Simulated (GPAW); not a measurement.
## LiF (Griceite): what the settings do to the optical spectrum

How far do the settings move the optical read-outs of LiF (Griceite)?

Program: GPAW 26.7.0. Level of theory: DFT, LDA, plane-wave PAW (GPAW data sets), scalar-relativistic, RPA, optical limit. Results are calculated unless marked as measured.

Most raw output is cut from this account.

## (1) Set-up

It takes space group Fm-3m (No. 225, cubic). The conventional cell has a = 4.028 Å, b = 4.028 Å, c = 4.028 Å, α = 90.00°, β = 90.00°, γ = 90.00°. F has 6 Li at 2.01 Å nearest. Nearest to Li lie 6 F at 2.01 Å. Farther neighbours and most contacts between anions are not listed.

Coordinates:

```cif
data_structure
_symmetry_space_group_name_H-M 'P 1'
_symmetry_Int_Tables_number 1
_cell_length_a 2.8482
_cell_length_b 2.8482
_cell_length_c 2.8482
_cell_angle_alpha 60.000
_cell_angle_beta 60.000
_cell_angle_gamma 60.000
_cell_volume 16.34
loop_
_atom_site_label
_atom_site_type_symbol
_atom_site_fract_x
_atom_site_fract_y
_atom_site_fract_z
_atom_site_occupancy
F1 F 0.50000 0.50000 0.50000 1
Li2 Li 0.00000 0.00000 0.00000 1
```

## (2) Bands for the response

The response needs many more empty bands than the density does.

This step: DFT, LDA, plane-wave PAW (GPAW data sets), scalar-relativistic, bands at fixed density (GPAW 26.7.0).

Contents of nscf.py:

```python
from ase.dft.bandgap import bandgap
from gpaw import GPAW, FermiDirac

calc = GPAW('gs.gpw').fixed_density(kpts={'size': (15, 15, 15), 'gamma': True}, nbands=25, convergence={'bands': 19},
                                    occupations=FermiDirac(0.001), txt='nscf.txt')
print('gap (eV)', bandgap(calc, output=None)[0])
print('direct gap (eV)', bandgap(calc, direct=True, output=None)[0])
print('top band over the Fermi level (eV)', min(calc.get_eigenvalues(kpt=k)[18] for k in range(len(calc.get_ibz_k_points()))) - calc.get_fermi_level())
calc.write('full.gpw', mode='all')
```

Command:

```
$ OMP_NUM_THREADS=1 python nscf.py
```

Elapsed: 19 s, on 1 thread of Arm Neoverse V1, shared host; peak memory 0.15 GiB.

Numbers from this step:

* gap on the k-mesh: 8.796 eV
* direct gap on the mesh: 8.800 eV

## (3) Dielectric function, RPA

Transitions between filled and empty bands, summed over the zone, give the optical response, so mesh, band count and broadening shape it.

The induced potential is part of this response.

This step: DFT, LDA, plane-wave PAW (GPAW data sets), scalar-relativistic, RPA, optical limit (GPAW 26.7.0).

Contents of df.py:

```python
from gpaw.response.df import DielectricFunction

df = DielectricFunction('full.gpw', frequencies={'type': 'nonlinear', 'domega0': 0.03, 'omega2': 8},
                        ecut=50,
                        eta=0.15,
                        nbands=19,
                        txt='df.txt')
for direction in ['x']:
    df.get_dielectric_function(xc='RPA', direction=direction, filename=f'df_{direction}.csv')
```

Command:

```
$ OMP_NUM_THREADS=1 python df.py
```

Elapsed: 4 s, on 1 thread; peak memory 0.17 GiB.

This step gave:

* electronic dielectric constant ε∞, mean over x, y and z (by symmetry where fewer were run): 1.989
* main peak of Im epsilon, first axis: 10.80 eV

Values under the direct gap are tails of Lorentzian lines. The Im ε, E ∥ x by photon energy; read off at these points:

| photon energy (eV) | Im ε, E ∥ x |
| --- | --- |
| 0.00 | 0 |
| 0.50 | 7.2e-4 |
| 1.00 | 0.00145 |
| 1.50 | 0.00222 |
| 2.00 | 0.00303 |
| 2.50 | 0.00392 |
| 3.00 | 0.00490 |
| 3.50 | 0.00601 |
| 4.00 | 0.00729 |
| 4.50 | 0.00881 |
| 5.00 | 0.0107 |
| 5.50 | 0.0130 |
| 6.00 | 0.0160 |
| 6.50 | 0.0201 |
| 7.00 | 0.0260 |
| 7.50 | 0.0353 |
| 8.00 | 0.0525 |
| 8.50 | 0.0999 |
| 9.00 | 0.408 |
| 9.50 | 0.729 |
| 10.00 | 1.07 |
| 10.50 | 1.89 |
| 10.81 | 2.55 |
| 11.00 | 2.34 |
| 11.50 | 2.18 |
| 12.00 | 1.86 |
| 12.50 | 1.52 |
| 13.00 | 1.36 |
| 13.50 | 0.987 |

The Im ε, E ∥ x has its highest peak at 10.8 eV. 

## (4) Scissors of 0.4 eV

A scissors shift moves all empty bands up rigidly, as a cheap stand-in for the quasiparticle correction.

df.py: that of step 3 with these lines changed.

```diff
@@ -6,2 +6,3 @@
                         nbands=19,
+                        eshift=0.4,
                         txt='df.txt')
```

Command:

```
$ OMP_NUM_THREADS=1 python df.py
```

The job ended after 4 s (1 thread; peak memory 0.17 GiB).

This step gave:

| Quantity | Value |
| --- | --- |
| electronic dielectric constant ε∞, mean over x, y and z (by symmetry where fewer were run) | 1.965 |
| main peak of Im epsilon, first axis | 11.21 eV |

The runs together. Im ε against photon energy; read off at these points:

```csv
photon energy (eV),base run,scissors of 0.4 eV
0.00,0,0
0.50,7.2e-4,6.6e-4
1.00,0.00145,0.00132
1.50,0.00222,0.00202
2.00,0.00303,0.00275
2.50,0.00392,0.00354
3.00,0.00490,0.00441
3.50,0.00601,0.00539
4.00,0.00729,0.00650
4.50,0.00881,0.00781
5.00,0.0107,0.00937
5.50,0.0130,0.0113
6.00,0.0160,0.0137
6.50,0.0201,0.0169
7.00,0.0260,0.0212
7.50,0.0353,0.0276
8.00,0.0525,0.0380
8.50,0.0999,0.0581
9.00,0.408,0.124
9.50,0.729,0.481
10.00,1.07,0.827
10.50,1.89,1.22
10.81,2.55,1.67
11.00,2.34,2.24
11.18,2.45,2.54
11.50,2.18,2.33
12.00,1.86,2.10
12.50,1.52,1.59
13.00,1.36,1.42
13.50,0.987,1.17
```

ε∞ goes from 1.99 to 1.96 and the main peak goes from 10.8 to 11.2 eV, at about the same cost with the bands' step included (this step alone took 4 s, against 4 s).

The Im ε (base run) has its highest peak at 10.8 eV. 

## (5) Scissors of 0.8 eV

df.py: that of step 4 with these lines changed.

```diff
@@ -6,3 +6,3 @@
                         nbands=19,
-                        eshift=0.4,
+                        eshift=0.8,
                         txt='df.txt')
```

Command:

```
$ OMP_NUM_THREADS=1 python df.py
```

It took 3.9 s on 1 thread; peak memory 0.17 GiB.

This step gave:

- electronic dielectric constant ε∞, mean over x, y and z (by symmetry where fewer were run): 1.941
- main peak of Im epsilon, first axis: 11.61 eV

The runs together. The Im ε by photon energy; read off at these points:

| photon energy (eV) | base run | scissors of 0.8 eV |
| --- | --- | --- |
| 0.00 | 0 | 0 |
| 0.50 | 7.2e-4 | 6.0e-4 |
| 1.00 | 0.00145 | 0.00121 |
| 1.50 | 0.00222 | 0.00184 |
| 2.00 | 0.00303 | 0.00250 |
| 2.50 | 0.00392 | 0.00321 |
| 3.00 | 0.00490 | 0.00399 |
| 3.50 | 0.00601 | 0.00486 |
| 4.00 | 0.00729 | 0.00584 |
| 4.50 | 0.00881 | 0.00697 |
| 5.00 | 0.0107 | 0.00830 |
| 5.50 | 0.0130 | 0.00991 |
| 6.00 | 0.0160 | 0.0119 |
| 6.50 | 0.0201 | 0.0144 |
| 7.00 | 0.0260 | 0.0178 |
| 7.50 | 0.0353 | 0.0225 |
| 8.00 | 0.0525 | 0.0294 |
| 8.50 | 0.0999 | 0.0410 |
| 9.00 | 0.408 | 0.0649 |
| 9.50 | 0.729 | 0.163 |
| 10.00 | 1.07 | 0.553 |
| 10.50 | 1.89 | 0.960 |
| 10.81 | 2.55 | 1.07 |
| 11.00 | 2.34 | 1.42 |
| 11.50 | 2.18 | 2.48 |
| 11.63 | 2.05 | 2.55 |
| 12.00 | 1.86 | 2.41 |
| 12.50 | 1.52 | 1.97 |
| 13.00 | 1.36 | 1.48 |
| 13.50 | 0.987 | 1.39 |

ε∞ goes from 1.99 to 1.94 and the main peak goes from 10.8 to 11.6 eV, at about the same cost with the bands' step included (this step alone took 3.9 s, against 4 s).

The Im ε (base run) has its highest peak at 10.8 eV. 

## (6) Scissors of 1.2 eV

The gap is opened by hand; the transitions move up and the static response falls.

df.py: that of step 5 with these lines changed.

```diff
@@ -6,3 +6,3 @@
                         nbands=19,
-                        eshift=0.8,
+                        eshift=1.2,
                         txt='df.txt')
```

Command:

```
$ OMP_NUM_THREADS=1 python df.py
```

It took 4 s on 1 thread; peak memory 0.17 GiB.

Numbers from this step:

- electronic dielectric constant ε∞, mean over x, y and z (by symmetry where fewer were run): 1.919
- main peak of Im epsilon, first axis: 12.01 eV

The runs together. Table of Im ε by photon energy; read off at these points:

```
photon energy (eV)  base run  scissors of 1.2 eV
              0.00         0                   0
              0.50    7.2e-4              5.5e-4
              1.00   0.00145             0.00110
              1.50   0.00222             0.00168
              2.00   0.00303             0.00228
              2.50   0.00392             0.00293
              3.00   0.00490             0.00363
              3.50   0.00601             0.00440
              4.00   0.00729             0.00527
              4.50   0.00881             0.00626
              5.00    0.0107             0.00741
              5.50    0.0130             0.00877
              6.00    0.0160              0.0104
              6.50    0.0201              0.0125
              7.00    0.0260              0.0152
              7.50    0.0353              0.0187
              8.00    0.0525              0.0238
              8.50    0.0999              0.0314
              9.00     0.408              0.0445
              9.50     0.729              0.0735
             10.00      1.07               0.226
             10.50      1.89               0.647
             10.81      2.55               0.838
             11.00      2.34                1.02
             11.50      2.18                1.53
             12.00      1.86                2.54
             12.50      1.52                2.29
             13.00      1.36                1.97
             13.50     0.987                1.59
```

ε∞ goes from 1.99 to 1.92 and the main peak goes from 10.8 to 12.0 eV, at about the same cost with the bands' step included (this step alone took 4 s, against 4 s).

The Im ε (base run) has its highest peak at 10.8 eV. 

## (7) Scissors of 1.6 eV

df.py: that of step 6 with these lines changed.

```diff
@@ -6,3 +6,3 @@
                         nbands=19,
-                        eshift=1.2,
+                        eshift=1.6,
                         txt='df.txt')
```

Command:

```
$ OMP_NUM_THREADS=1 python df.py
```

Elapsed: 3.9 s, on 1 thread; peak memory 0.17 GiB.

Read-outs, printed or worked out from the files:

* electronic dielectric constant ε∞, mean over x, y and z (by symmetry where fewer were run): 1.898
* main peak of Im epsilon, first axis: 12.41 eV

The runs together. The Im ε by photon energy; read off at these points:

| photon energy (eV) | base run | scissors of 1.6 eV |
| --- | --- | --- |
| 0.00 | 0 | 0 |
| 0.50 | 7.2e-4 | 5.0e-4 |
| 1.00 | 0.00145 | 0.00101 |
| 1.50 | 0.00222 | 0.00154 |
| 2.00 | 0.00303 | 0.00209 |
| 2.50 | 0.00392 | 0.00268 |
| 3.00 | 0.00490 | 0.00331 |
| 3.50 | 0.00601 | 0.00400 |
| 4.00 | 0.00729 | 0.00477 |
| 4.50 | 0.00881 | 0.00565 |
| 5.00 | 0.0107 | 0.00665 |
| 5.50 | 0.0130 | 0.00783 |
| 6.00 | 0.0160 | 0.00923 |
| 6.50 | 0.0201 | 0.0110 |
| 7.00 | 0.0260 | 0.0131 |
| 7.50 | 0.0353 | 0.0159 |
| 8.00 | 0.0525 | 0.0197 |
| 8.50 | 0.0999 | 0.0251 |
| 9.00 | 0.408 | 0.0335 |
| 9.50 | 0.729 | 0.0484 |
| 10.00 | 1.07 | 0.0848 |
| 10.50 | 1.89 | 0.314 |
| 10.81 | 2.55 | 0.560 |
| 11.00 | 2.34 | 0.695 |
| 11.50 | 2.18 | 1.03 |
| 12.00 | 1.86 | 1.66 |
| 12.42 | 1.62 | 2.55 |
| 12.50 | 1.52 | 2.50 |
| 13.00 | 1.36 | 2.18 |
| 13.50 | 0.987 | 1.99 |

ε∞ goes from 1.99 to 1.90 and the main peak goes from 10.8 to 12.4 eV, at about the same cost with the bands' step included (this step alone took 3.9 s, against 4 s).

The Im ε (base run) has its highest peak at 10.8 eV. 

## (8) Scissors of 2 eV

df.py: that of step 7 with these lines changed.

```diff
@@ -6,3 +6,3 @@
                         nbands=19,
-                        eshift=1.6,
+                        eshift=2.0,
                         txt='df.txt')
```

Command:

```
$ OMP_NUM_THREADS=1 python df.py
```

It took 3.9 s on 1 thread; peak memory 0.17 GiB.

Read-outs, printed or worked out from the files:

| Quantity | Value |
| --- | --- |
| electronic dielectric constant ε∞, mean over x, y and z (by symmetry where fewer were run) | 1.879 |
| main peak of Im epsilon, first axis | 12.80 eV |

The Im ε has structure finer than the step of the table below, so its rows give means over 0.5 eV, whole bins alone (the curve runs from 0 to 14.0 eV). Peaks (eV: height): base run 10.81: 2.55; scissors of 2 eV 12.83: 2.54.

The runs together. The Im ε by photon energy; means over each step:

```
photon energy (eV)  base run  scissors of 2 eV
               0.5    7.2e-4            4.6e-4
               1.0   0.00146            9.3e-4
               1.5   0.00222           0.00142
               2.0   0.00304           0.00192
               2.5   0.00392           0.00246
               3.0   0.00490           0.00303
               3.5   0.00601           0.00366
               4.0   0.00730           0.00435
               4.5   0.00882           0.00513
               5.0    0.0107           0.00601
               5.5    0.0130           0.00704
               6.0    0.0160           0.00825
               6.5    0.0202           0.00970
               7.0    0.0261            0.0115
               7.5    0.0356            0.0138
               8.0    0.0535            0.0168
               8.5     0.109            0.0208
               9.0     0.397            0.0268
               9.5     0.770            0.0362
              10.0      1.15            0.0541
              10.5      1.96             0.110
              11.0      2.43             0.396
              11.5      2.15             0.772
              12.0      1.79              1.15
              12.5      1.51              1.96
              13.0      1.28              2.43
              13.5     0.979              2.15
```

ε∞ goes from 1.99 to 1.88 and the main peak goes from 10.8 to 12.8 eV, at about the same cost with the bands' step included (this step alone took 3.9 s, against 4 s).

## (9) The ladder

Times include the step that made the bands; memory is that of the last step alone.

Times are for 1 thread of Arm Neoverse V1, shared host. The series side by side:

```
no.                       run  main peak of Im epsilon, first axis (eV)  electronic dielectric constant ε∞, mean over x, y and z (by symmetry where fewer were run)  time  memory (GiB)
  1  dielectric function, RPA                                     10.80                                                                                       1.989  23 s          0.17
  2        scissors of 0.4 eV                                     11.21                                                                                       1.965  23 s          0.17
  3        scissors of 0.8 eV                                     11.61                                                                                       1.941  23 s          0.17
  4        scissors of 1.2 eV                                     12.01                                                                                       1.919  23 s          0.17
  5        scissors of 1.6 eV                                     12.41                                                                                       1.898  23 s          0.17
  6          scissors of 2 eV                                     12.80                                                                                       1.879  23 s          0.17
```

## (10) Outcome

| Quantity | Value |
| --- | --- |
| electronic dielectric constant ε∞, mean over x, y and z (by symmetry where fewer were run) (RPA) | 1.99 |
| main peak of Im epsilon, first axis | 10.8 eV |

What this shows: ε∞ moves most in “scissors of 2 eV” (-6 %), “scissors of 1.6 eV” (-5 %) and “scissors of 1.2 eV” (-4 %). On the mesh the gap is 8.80 eV and the least direct gap 8.80 eV. Excitons and phonon-assisted transitions are missing; LDA gaps are as a rule too small, which pulls the onset down and ε∞ up. The sum runs over mesh points, so small or evenly spaced maxima can still be ripples of the mesh. In this version of GPAW the matrix elements of the optical limit are incomplete, which can lower ε − 1 by up to a tenth where first-row anions or d states rule, and shift it by more in d metals.

[Machine, clock and banner lines and Python warnings are left out of the logs.]

[Logs are printed without paths, hosts, clocks, repeated set-up lines and the standing remarks that a program may print on its own settings, such as how far it seeks lower states.]

[Hosts, paths, dates, database ids (printed as entryN), source tags and the programs' standing remarks are cut or masked in the printed files.]
